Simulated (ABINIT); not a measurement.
# Quasiparticle gap of MgO (P6_3mc) in ABINIT, part 2 of 3

Aim: the G0W0 gap of MgO (P6_3mc) on LDA, step by step.

ABINIT 10.8.3; LDA and many-body steps on it, plane waves. Known limits of the many-body steps: not at the basis limit; coarse k mesh.

So far. Step 2 (Ground state): The gap is direct, at Γ.

## (3) Bands along the symmetry lines

Level of this step: DFT, LDA, plane waves, norm-conserving pseudopotentials (ABINIT).

Levels along a band path, at the cheap level, show where the edges lie and whether the meshes to come will hold them.

run.abi reads:

```
acell 3*1.0 Angstrom
rprim 
  3.307786986490 0.000000000027 0.000000000000
  -1.653893493269 2.864627560595 0.000000000000
  0.000000000000 0.000000000000 4.982881670000
ntypat 2
znucl 12 8
natom 4
typat 1 1 2 2
xred 
  0.333333333333 0.666666666667 0.002159740000
  0.666666666667 0.333333333333 0.502159740000
  0.333333333333 0.666666666667 0.402440260000
  0.666666666667 0.333333333333 0.902440260000
pp_dirpath "pseudos"
pseudos "Mg.upf, O.upf"
ecut 38
iscf -2
irdden 1
kptopt 0
nkpt 75
kpt 
  0.00000000 0.00000000 0.00000000
  0.06250000 0.00000000 0.00000000
  0.12500000 0.00000000 0.00000000
  0.18750000 0.00000000 0.00000000
  0.25000000 0.00000000 0.00000000
  0.31250000 0.00000000 0.00000000
  0.37500000 0.00000000 0.00000000
  0.43750000 0.00000000 0.00000000
  0.50000000 0.00000000 0.00000000
  0.47916667 0.04166667 0.00000000
  0.45833333 0.08333333 0.00000000
  0.43750000 0.12500000 0.00000000
  0.41666666 0.16666666 0.00000000
  0.39583333 0.20833333 0.00000000
  0.37500000 0.25000000 0.00000000
  0.35416666 0.29166666 0.00000000
  0.33333333 0.33333333 0.00000000
  0.29166666 0.29166666 0.00000000
  0.25000000 0.25000000 0.00000000
  0.20833333 0.20833333 0.00000000
  0.16666666 0.16666666 0.00000000
  0.12500000 0.12500000 0.00000000
  0.08333333 0.08333333 0.00000000
  0.04166667 0.04166667 0.00000000
  0.00000000 0.00000000 0.00000000
  0.00000000 0.00000000 0.06250000
  0.00000000 0.00000000 0.12500000
  0.00000000 0.00000000 0.18750000
  0.00000000 0.00000000 0.25000000
  0.00000000 0.00000000 0.31250000
  0.00000000 0.00000000 0.37500000
  0.00000000 0.00000000 0.43750000
  0.00000000 0.00000000 0.50000000
  0.06250000 0.00000000 0.50000000
  0.12500000 0.00000000 0.50000000
  0.18750000 0.00000000 0.50000000
  0.25000000 0.00000000 0.50000000
  0.31250000 0.00000000 0.50000000
  0.37500000 0.00000000 0.50000000
  0.43750000 0.00000000 0.50000000
  0.50000000 0.00000000 0.50000000
  0.47916667 0.04166667 0.50000000
  0.45833333 0.08333333 0.50000000
  0.43750000 0.12500000 0.50000000
  0.41666666 0.16666666 0.50000000
  0.39583333 0.20833333 0.50000000
  0.37500000 0.25000000 0.50000000
  0.35416666 0.29166666 0.50000000
  0.33333333 0.33333333 0.50000000
  0.29166666 0.29166666 0.50000000
  0.25000000 0.25000000 0.50000000
  0.20833333 0.20833333 0.50000000
  0.16666666 0.16666666 0.50000000
  0.12500000 0.12500000 0.50000000
  0.08333333 0.08333333 0.50000000
  0.04166667 0.04166667 0.50000000
  0.00000000 0.00000000 0.50000000
  0.50000000 0.00000000 0.50000000
  0.50000000 0.00000000 0.43750000
  0.50000000 0.00000000 0.37500000
  0.50000000 0.00000000 0.31250000
  0.50000000 0.00000000 0.25000000
  0.50000000 0.00000000 0.18750000
  0.50000000 0.00000000 0.12500000
  0.50000000 0.00000000 0.06250000
  0.50000000 -0.00000000 0.00000000
  0.33333333 0.33333333 0.50000000
  0.33333333 0.33333333 0.43750000
  0.33333333 0.33333333 0.37500000
  0.33333333 0.33333333 0.31250000
  0.33333333 0.33333333 0.25000000
  0.33333333 0.33333333 0.18750000
  0.33333333 0.33333333 0.12500000
  0.33333333 0.33333333 0.06250000
  0.33333333 0.33333333 0.00000000
istwfk *1
nband 27
nbdbuf 6
tolwfr 1e-07
nstep 50
prtwf 0
prtvol 0
indata_prefix "in"
outdata_prefix "out"
tmpdata_prefix "tmp"
```

The run is started by

```sh
$ OMP_NUM_THREADS=1 mpirun -n 4 abinit run.abi > log
```

Numbers of over 12 decimals in the logs are rounded to 6 here.

Log:

```text
.Version 10.8.3 of ABINIT. v10.8.2 released Aug 2026.

 Symmetries : space group P6_3 m c (#186); Bravais hP (primitive hexag.)
[... echo of the input left out ...]
== DATASET  1 ==================================================================
-   mpi_nproc: 4, omp_nthreads: 1 (-1 if OMP is not activated)

--- !DatasetInfo
iteration_state: {dtset: 1, }
dimensions: {natom: 4, nkpt: 75, mband: 27, nsppol: 1, nspinor: 1, nspden: 1, mpw: 3594, }
cutoff_energies: {ecut:  38.0, pawecutdg:  -1.0, }
electrons: {nelect:   3.20000000E+01, charge:   0.00000000E+00, occopt:   1.00000000E+00, tsmear:   1.00000000E-02, }

 Real(R)+Recip(G) space primitive vectors, cartesian coordinates (Bohr,Bohr^-1):
 R(1)=  6.2508115  0.0000000  0.0000000  G(1)=  0.1599792  0.0923641  0.0000000
 R(2)= -3.1254057  5.4133615  0.0000000  G(2)=  0.0000000  0.1847281  0.0000000
 R(3)=  0.0000000  0.0000000  9.4162817  G(3)=  0.0000000  0.0000000  0.1061990
 Unit cell volume ucvol=  3.1862722E+02 bohr^3
 Angles (23,13,12)=  9.00000000E+01  9.00000000E+01  1.20000000E+02 degrees

 getcut: wavevector=  0.0000  0.0000  0.0000  ngfft=  36  36  54
         ecut(hartree)=     38.000   => boxcut(ratio)=   2.06660

--- Pseudopotential description ------------------------------------------------
- Mg Generated using ONCVPSP code by D. R. Hamann
- 12.00000  10.00000  180309                  znucl, zion, pspdat
12 -1012 1 -1 1510                            pspcod,pspxc,lmax,lloc,mmax
     nproj     2     2     0
  pspatm : epsatm=    9.23542517
         --- l  ekb(1:nproj) -->
             0    2.239033   -0.828749
             1   -6.545315   -2.523783
 pspatm: atomic psp has been read  and splines computed

- O Generated using ONCVPSP code by D. R. Hamann
-  8.00000   6.00000  201201                  znucl, zion, pspdat
12 -1012 2 -1 926                             pspcod,pspxc,lmax,lloc,mmax
     nproj     2     2     1
  pspatm : epsatm=    6.27558587
         --- l  ekb(1:nproj) -->
             0    6.026028    0.816167
[...]
2   -1.033686
 pspatm: atomic psp has been read  and splines computed

--------------------------------------------------------------------------------

================================================================================
 prteigrs : about to open file out_EIG
 Non-SCF case, kpt    1 (  0.00000  0.00000  0.00000), residuals and eigenvalues=
  9.10E-08  7.87E-08  8.83E-09  3.23E-08  8.89E-09  5.60E-08  1.13E-08  3.69E-08
  7.84E-08  2.51E-08  1.11E-08  2.60E-08  4.35E-08  1.10E-08  4.75E-08  3.28E-08
  3.87E-08  3.53E-08  8.27E-08  1.74E-08  2.85E-08  5.73E-08  4.07E-08  6.02E-07
[...]
-2.5396E+00 -2.5394E+00 -1.3452E+00 -1.3434E+00 -1.3431E+00 -1.3431E+00
 -1.3427E+00 -1.3427E+00 -5.1235E-01 -4.8025E-01 -4.9235E-02  4.3958E-02
  4.3958E-02  5.6670E-02  5.6670E-02  7.3064E-02  1.9725E-01  3.7936E-01
[...]
Non-SCF case, kpt    3 (  0.12500  0.00000  0.00000), residuals and eigenvalues=
[...]
Non-SCF case, kpt   74 (  0.33333  0.33333  0.06250), residuals and eigenvalues=
[...]
Non-SCF case, kpt   75 (  0.33333  0.33333  0.00000), residuals and eigenvalues=
[...]
-4.8321E-05  2.4929E-02  2.7632E-02  2.7633E-02  3.7140E-01  3.7434E-01
  4.3915E-01  4.3915E-01  5.4861E-01  5.4861E-01  5.4944E-01  6.8507E-01
[...]
--- !ResultsGS
iteration_state: {dtset: 1, }
comment   : Summary of ground state results
lattice_vectors:
- [  6.2508115,   0.0000000,   0.0000000, ]
- [ -3.1254057,   5.4133615,   0.0000000, ]
- [  0.0000000,   0.0000000,   9.4162817, ]
lattice_lengths: [   6.25081,    6.25081,    9.41628, ]
lattice_angles: [ 90.000,  90.000, 120.000, ] # degrees, (23, 13, 12)
lattice_volume:   3.1862722E+02
convergence: {deltae:  0.000E+00, res2:  0.000E+00, residm:  9.971E-08, diffor:  0.000E+00, }
etotal    :  -1.51813250E+02
entropy   :   0.00000000E+00
fermie    :   7.30644150E-02
cartesian_stress_tensor: null
pressure_GPa: null
xred      :
- [  3.3333E-01,   6.6667E-01,   2.1597E-03, Mg]
- [  6.6667E-01,   3.3333E-01,   5.0216E-01, Mg]
- [  3.3333E-01,   6.6667E-01,   4.0244E-01,  O]
- [  6.6667E-01,   3.3333E-01,   9.0244E-01,  O]
cartesian_forces: null
force_length_stats: {min: null, max: null, mean: null, }

 Integrated electronic density in atomic spheres:
 ------------------------------------------------
 Atom  Sphere_radius  Integrated_density
[...]
================================================================================

 ----iterations are completed or convergence reached----

 Mean square residual over all n,k,spin=   39.725E-09; max=  99.706E-09
 reduced coordinates (array xred) for    4 atoms
[...]
cartesian coordinates (angstrom) at end:
    1     -1.6e-11     1.909752     0.010762
    2      1.653893     0.954876     2.502203
    3     -1.6e-11     1.909752     2.005312
    4      1.653893     0.954876     4.496753
 length scales=  1.889726125908  1.889726125908  1.889726125908 bohr
              =  1.000000000000  1.000000000000  1.000000000000 angstroms
 prteigrs : about to open file out_EIG
 Eigenvalues (hartree) for nkpt=  75  k points:
 kpt#   1, nband= 27, wtk=  1.00000, kpt=  0.0000  0.0000  0.0000 (reduced coord)
[...]
kpt#   2, nband= 27, wtk=  1.00000, kpt=  0.0625  0.0000  0.0000 (reduced coord)
[...]
kpt#   3, nband= 27, wtk=  1.00000, kpt=  0.1250  0.0000  0.0000 (reduced coord)
[...]
kpt#  74, nband= 27, wtk=  1.00000, kpt=  0.3333  0.3333  0.0625 (reduced coord)
[...]
0.68710    0.84129    0.90503
 kpt#  75, nband= 27, wtk=  1.00000, kpt=  0.3333  0.3333  0.0000 (reduced coord)
[...]
-0.47967   -0.47967   -0.03036   -0.00005   -0.00005    0.02493    0.02763    0.02763
   0.37140    0.37434    0.43915    0.43915    0.54861    0.54861    0.54944    0.68507
   0.68507    0.84708    0.90856

== END DATASET(S) ==============================================================
================================================================================

 -outvars: echo values of variables after computation  --------
            nband          27
             nkpt          75
          spgroup         186
 [... the other variables as echoed above ...]

 Calculation completed.
```

The job ended after 22 s (4 MPI ranks of Arm Neoverse V1, shared host; peak memory 0.36 GiB).

This step gave:

- gap: 3.379 eV
- k of the valence top: 0, 0, 0
- k of the conduction bottom: 0, 0, 0
- least direct gap: 3.379 eV

The gap is 3.379 eV, as in the run before at this level.

The electronic bands at the labelled points (eV, zero at the top of the highest filled band):

| point | band 13 | band 14 | band 15 | band 16 | band 17 | band 18 | band 19 | band 20 |
| --- | --- | --- | --- | --- | --- | --- | --- | --- |
| Γ | -0.79 | -0.45 | -0.45 | 0.00 | 3.38 | 8.33 | 10.16 | 13.87 |
| halfway | -1.52 | -1.10 | -0.46 | -0.25 | 5.46 | 9.14 | 9.85 | 11.00 |
| M | -1.79 | -1.33 | -0.85 | -0.52 | 7.60 | 7.93 | 9.06 | 10.56 |
| halfway | -1.73 | -1.58 | -0.94 | -0.87 | 7.87 | 8.16 | 9.25 | 10.51 |
| K | -1.99 | -1.31 | -1.24 | -1.24 | 8.12 | 8.20 | 9.96 | 9.96 |
| halfway | -1.83 | -1.08 | -0.65 | -0.33 | 5.95 | 9.01 | 10.24 | 10.51 |
| Γ | -0.79 | -0.45 | -0.45 | 0.00 | 3.38 | 8.33 | 10.16 | 13.87 |
| halfway | -0.74 | -0.74 | -0.50 | -0.50 | 4.27 | 7.43 | 11.13 | 13.92 |
| A | -0.62 | -0.62 | -0.62 | -0.62 | 5.87 | 5.87 | 12.99 | 12.99 |
| halfway | -0.82 | -0.82 | -0.79 | -0.79 | 6.78 | 6.78 | 11.37 | 11.37 |
| L | -0.95 | -0.95 | -0.73 | -0.73 | 7.21 | 7.21 | 10.62 | 10.62 |
| halfway | -1.56 | -1.56 | -0.48 | -0.48 | 7.68 | 7.68 | 10.32 | 10.32 |
| H | -2.15 | -2.15 | -0.39 | -0.39 | 8.31 | 8.31 | 9.75 | 9.75 |
| halfway | -1.09 | -1.09 | -0.65 | -0.65 | 7.02 | 7.02 | 11.12 | 11.12 |
| A | -0.62 | -0.62 | -0.62 | -0.62 | 5.87 | 5.87 | 12.99 | 12.99 |
| jump to L | -0.95 | -0.95 | -0.73 | -0.73 | 7.21 | 7.21 | 10.62 | 10.62 |
| halfway | -1.37 | -1.22 | -0.66 | -0.59 | 7.30 | 7.50 | 9.98 | 10.64 |
| M | -1.79 | -1.33 | -0.85 | -0.52 | 7.60 | 7.93 | 9.06 | 10.56 |
| jump to H | -2.15 | -2.15 | -0.39 | -0.39 | 8.31 | 8.31 | 9.75 | 9.75 |
| halfway | -2.43 | -1.58 | -0.73 | -0.73 | 8.19 | 8.29 | 9.86 | 9.86 |
| K | -1.99 | -1.31 | -1.24 | -1.24 | 8.12 | 8.20 | 9.96 | 9.96 |

The electronic bands as a text plot (rows in eV, shown from -8.0 to 9.4 only):

```
    9.0 | +++++++++     +++++                               +
    8.3 |+    ++ +++++++     +++              +++            ++++
    7.6 |      ++++    +        +         ++++   ++     +++++
    6.8 |     +         +        +   +++++         ++   ++
    6.1 |    +           +        +++                +++
    5.4 |   +             +      +
    4.7 |  +
    3.9 | +                +++ ++
    3.2 |+                    +
    2.5 |
    1.8 |
    1.1 |
    0.3 |*                   **
   -0.4 |**********    ***************   **********************
   -1.1 |*************************   ********     ****  *****  **
   -1.8 |  ****************       ***        *****    **   **** *
   -2.6 |   *** **  *******      *   ***     *********   ********
   -3.3 |***   *****       ******       *****           *****
   -4.0 |
   -4.7 |
   -5.5 |
   -6.2 |
   -6.9 |
   -7.6 |
         Γ      M    K        Γ   A       L    H       A|L M|H  K
```

## (4) Empty states on the mesh, 3×3×4 mesh, 186 bands

The sums over transitions need many empty states on a uniform mesh; this step solves for them.

run.abi reads:

```
acell 3*1.0 Angstrom
rprim 
  3.307786986490 0.000000000027 0.000000000000
  -1.653893493269 2.864627560595 0.000000000000
  0.000000000000 0.000000000000 4.982881670000
ntypat 2
znucl 12 8
natom 4
typat 1 1 2 2
xred 
  0.333333333333 0.666666666667 0.002159740000
  0.666666666667 0.333333333333 0.502159740000
  0.333333333333 0.666666666667 0.402440260000
  0.666666666667 0.333333333333 0.902440260000
pp_dirpath "pseudos"
pseudos "Mg.upf, O.upf"
ecut 38
ngkpt 3 3 4
nshiftk 1
shiftk 0 0 0
kptopt 1
chksymbreak 0
irdden 1
istwfk *1
nband 186
prtvol 0
optdriver 6
gwr_task "HDIAGO"
paral_kgb 0
occopt 1
indata_prefix "in"
outdata_prefix "out"
tmpdata_prefix "tmp"
```

Log:

```text
[banner, memory and clock lines left out]
.Version 10.8.3 of ABINIT. v10.8.2 released Aug 2026.

 Symmetries : space group P6_3 m c (#186); Bravais hP (primitive hexag.)
[... echo of the input left out ...]
== DATASET  1 ==================================================================
-   mpi_nproc: 4, omp_nthreads: 1 (-1 if OMP is not activated)

--- !DatasetInfo
iteration_state: {dtset: 1, }
dimensions: {natom: 4, nkpt: 9, mband: 186, nsppol: 1, nspinor: 1, nspden: 1, mpw: 3588, }
cutoff_energies: {ecut:  38.0, pawecutdg:  -1.0, }
electrons: {nelect:   3.20000000E+01, charge:   0.00000000E+00, occopt:   1.00000000E+00, tsmear:   1.00000000E-02, }

.Using double precision arithmetic; gwpc =  8

- Reading GS density from: in_DEN

--- Pseudopotential description ------------------------------------------------
- Mg Generated using ONCVPSP code by D. R. Hamann
- 12.00000  10.00000  180309                  znucl, zion, pspdat
12 -1012 1 -1 1510                            pspcod,pspxc,lmax,lloc,mmax
     nproj     2     2     0
  pspatm : epsatm=    9.23542517
         --- l  ekb(1:nproj) -->
             0    2.239033   -0.828749
             1   -6.545315   -2.523783
 pspatm: atomic psp has been read  and splines computed

- O Generated using ONCVPSP code by D. R. Hamann
-  8.00000   6.00000  201201                  znucl, zion, pspdat
12 -1012 2 -1 926                             pspcod,pspxc,lmax,lloc,mmax
     nproj     2     2     1
  pspatm : epsatm=    6.27558587
         --- l  ekb(1:nproj) -->
             0    6.026028    0.816167
             1   -4.798959   -1.172522
             2   -1.033686
 pspatm: atomic psp has been read  and splines computed

   9.92704707E+02                                ecore*ucvol(ha*bohr**3)

 Total charge density [el/Bohr^3]
)     Maximum=    3.3707E+00  at reduced coord.    0.7222    0.3889    0.5185
)     Minimum=    3.4395E-03  at reduced coord.    0.0000    0.0000    0.1667
   Integrated=    3.2000E+01

 === KS gaps after direct diagonalization ===
 Direct band gap semiconductor
 Fundamental gap:     3.379 (eV)
   VBM:     1.988 (eV) at k: [ 0.0000E+00,  0.0000E+00,  0.0000E+00]
   CBM:     5.367 (eV) at k: [ 0.0000E+00,  0.0000E+00,  0.0000E+00]
 Direct gap:         3.379 (eV) at k: [ 0.0000E+00,  0.0000E+00,  0.0000E+00]

== END DATASET(S) ==============================================================

 -outvars: echo values of variables after computation  --------
           etotal      0.0000000000E+00
            nband         186
             nkpt           9
          spgroup         186
 [... the other variables as echoed above ...]

 Calculation completed.
```

Run time: 1.8 min. Hardware: 4 MPI ranks; peak memory 3 GiB; 7 min of CPU time.

Numbers from this step:

```
gap                                                           : 3.379 eV
k of the valence top                                          : 0, 0, 0
k of the conduction bottom                                    : 0, 0, 0
least direct gap                                              : 3.379 eV
k points computed                                             : 9
lowest point of the top converged band, above the valence top : 121.9419 eV
```

On this mesh the gap is 3.379 eV.

## (5) Screening, 3×3×4 mesh, 178 bands, screening to 179.6 eV

The RPA dielectric matrix is built and inverted for each q.

This step: RPA screening on LDA, plane waves, norm-conserving pseudopotentials.

Changes to run.abi since step 4:

```diff
@@ -22,10 +22,11 @@
 chksymbreak 0
-irdden 1
 istwfk *1
-nband 186
-prtvol 0
-optdriver 6
-gwr_task "HDIAGO"
-paral_kgb 0
 occopt 1
+irdwfk 1
+optdriver 3
+nband 178
+ecuteps 6.6
+inclvkb 2
+awtr 1
+symchi 1
 indata_prefix "in"
```

Log:

```text
.Version 10.8.3 of ABINIT. v10.8.2 released Aug 2026.

 Symmetries : space group P6_3 m c (#186); Bravais hP (primitive hexag.)
[... echo of the input left out ...]
== DATASET  1 ==================================================================
-   mpi_nproc: 4, omp_nthreads: 1 (-1 if OMP is not activated)

--- !DatasetInfo
iteration_state: {dtset: 1, }
dimensions: {natom: 4, nkpt: 9, mband: 178, nsppol: 1, nspinor: 1, nspden: 1, mpw: 3588, }
cutoff_energies: {ecut:  38.0, pawecutdg:  -1.0, }
electrons: {nelect:   3.20000000E+01, charge:   0.00000000E+00, occopt:   1.00000000E+00, tsmear:   1.00000000E-02, }

 SCREENING: Calculation of the susceptibility and dielectric matrices

 Based on a program developped by R.W. Godby, V. Olevano, G. Onida, and L. Reining.
 Incorporated in ABINIT by V. Olevano, G.-M. Rignanese, and M. Torrent.
.Using double precision arithmetic ; gwpc =  8

[... cell and pseudopotentials left out ...]
--------------------------------------------------------------------------------

 ==== K-mesh for the wavefunctions ====
 Number of points in the irreducible wedge :     9
[... list of points left out ...]
 Together with 12 symmetry operations and time-reversal symmetry
 yields    36 points in the full Brillouin Zone.

 ==== Q-mesh for the screening function ====
 Number of points in the irreducible wedge :     9
[... list of points left out ...]
 Together with 12 symmetry operations and time-reversal symmetry
 yields    36 points in the full Brillouin Zone.

 setmesh: FFT mesh size selected  =    24x   24x   40
          total number of points  =        23040

 vcoul_init : cutoff-mode = AUXILIARY_FUNCTION
 q-points for optical limit:   1
     1)      0.000010    0.000020    0.000030

- screening: taking advantage of time-reversal symmetry
- Maximum band index for partially occupied states nbvw = 16
- Remaining bands to be divided among processors   nbcw = 162
- Number of bands treated by each node ~40

 Number of electrons calculated from density =   32.0000; Expected =   32.0000
 average of density, n =  0.100431
 r_s =    1.3346
 omega_plasma =   30.5696 [eV]

 calculating chi0 at frequencies [eV] :
  1    0.000000E+00    0.000000E+00
  2    0.000000E+00    3.056956E+01

--------------------------------------------------------------------------------
  q-point number  1        q = ( 0.000000, 0.000000, 0.000000) [r.l.u.]
--------------------------------------------------------------------------------
[... chi0 elements left out ...]
 For q-point:  0.000010 0.000020 0.000030
  dielectric constant =   3.0860
  dielectric constant without local fields =   3.3337

  Average fulfillment of the sum rule on Im[epsilon] for q-point    1 :     70.15  [%]
[... wings left out ...]
  q-point number  2        q = ( 0.333333, 0.000000, 0.000000) [r.l.u.]
--------------------------------------------------------------------------------
[... chi0 elements left out ...]
  Average fulfillment of the sum rule on Im[epsilon] for q-point    2 :     74.43  [%]

 [... 7 further q-points ...]
```

Wall time 63 s (4 MPI ranks); peak memory 1.1 GiB.

This step gave:

| Item | Value |
| --- | --- |
| ε∞ with local fields, on this mesh, along the program's q direction | 3.086 |
| the same without local fields | 3.334 |
| plasma frequency | 30.57 eV |
| plane waves in the screening matrix | 263 |

Local fields lower ε∞ by 7 %. On a Γ-centred mesh this coarse the value itself is usually too large, while a short band sum pulls it down.

(Part 2 of 3 ends here.)

[Paths, hosts, dates, memory and timing lines, banners, echoed tables and standing remarks are left out of the program output.]

[Logs are printed without paths, hosts, clocks, repeated set-up lines and the standing remarks that a program may print on its own settings, such as how far it seeks lower states.]

[Runs of the session that timed out or met a known fault of the program may be left out.]

[Hosts, paths, dates, database ids (printed as entryN), source tags and the programs' standing remarks are cut or masked in the printed files.]

[G0W0 gaps are taken among the corrected bands and points alone; a level outside them can change the order at an edge.]

[Where the unnamed code stands beside ABINIT at settings called matched, ABINIT's density can come from a denser mesh and the files from another edition; pairs whose starting gaps differed by over 0.03 eV were left out, so agreement reads better than it is.]
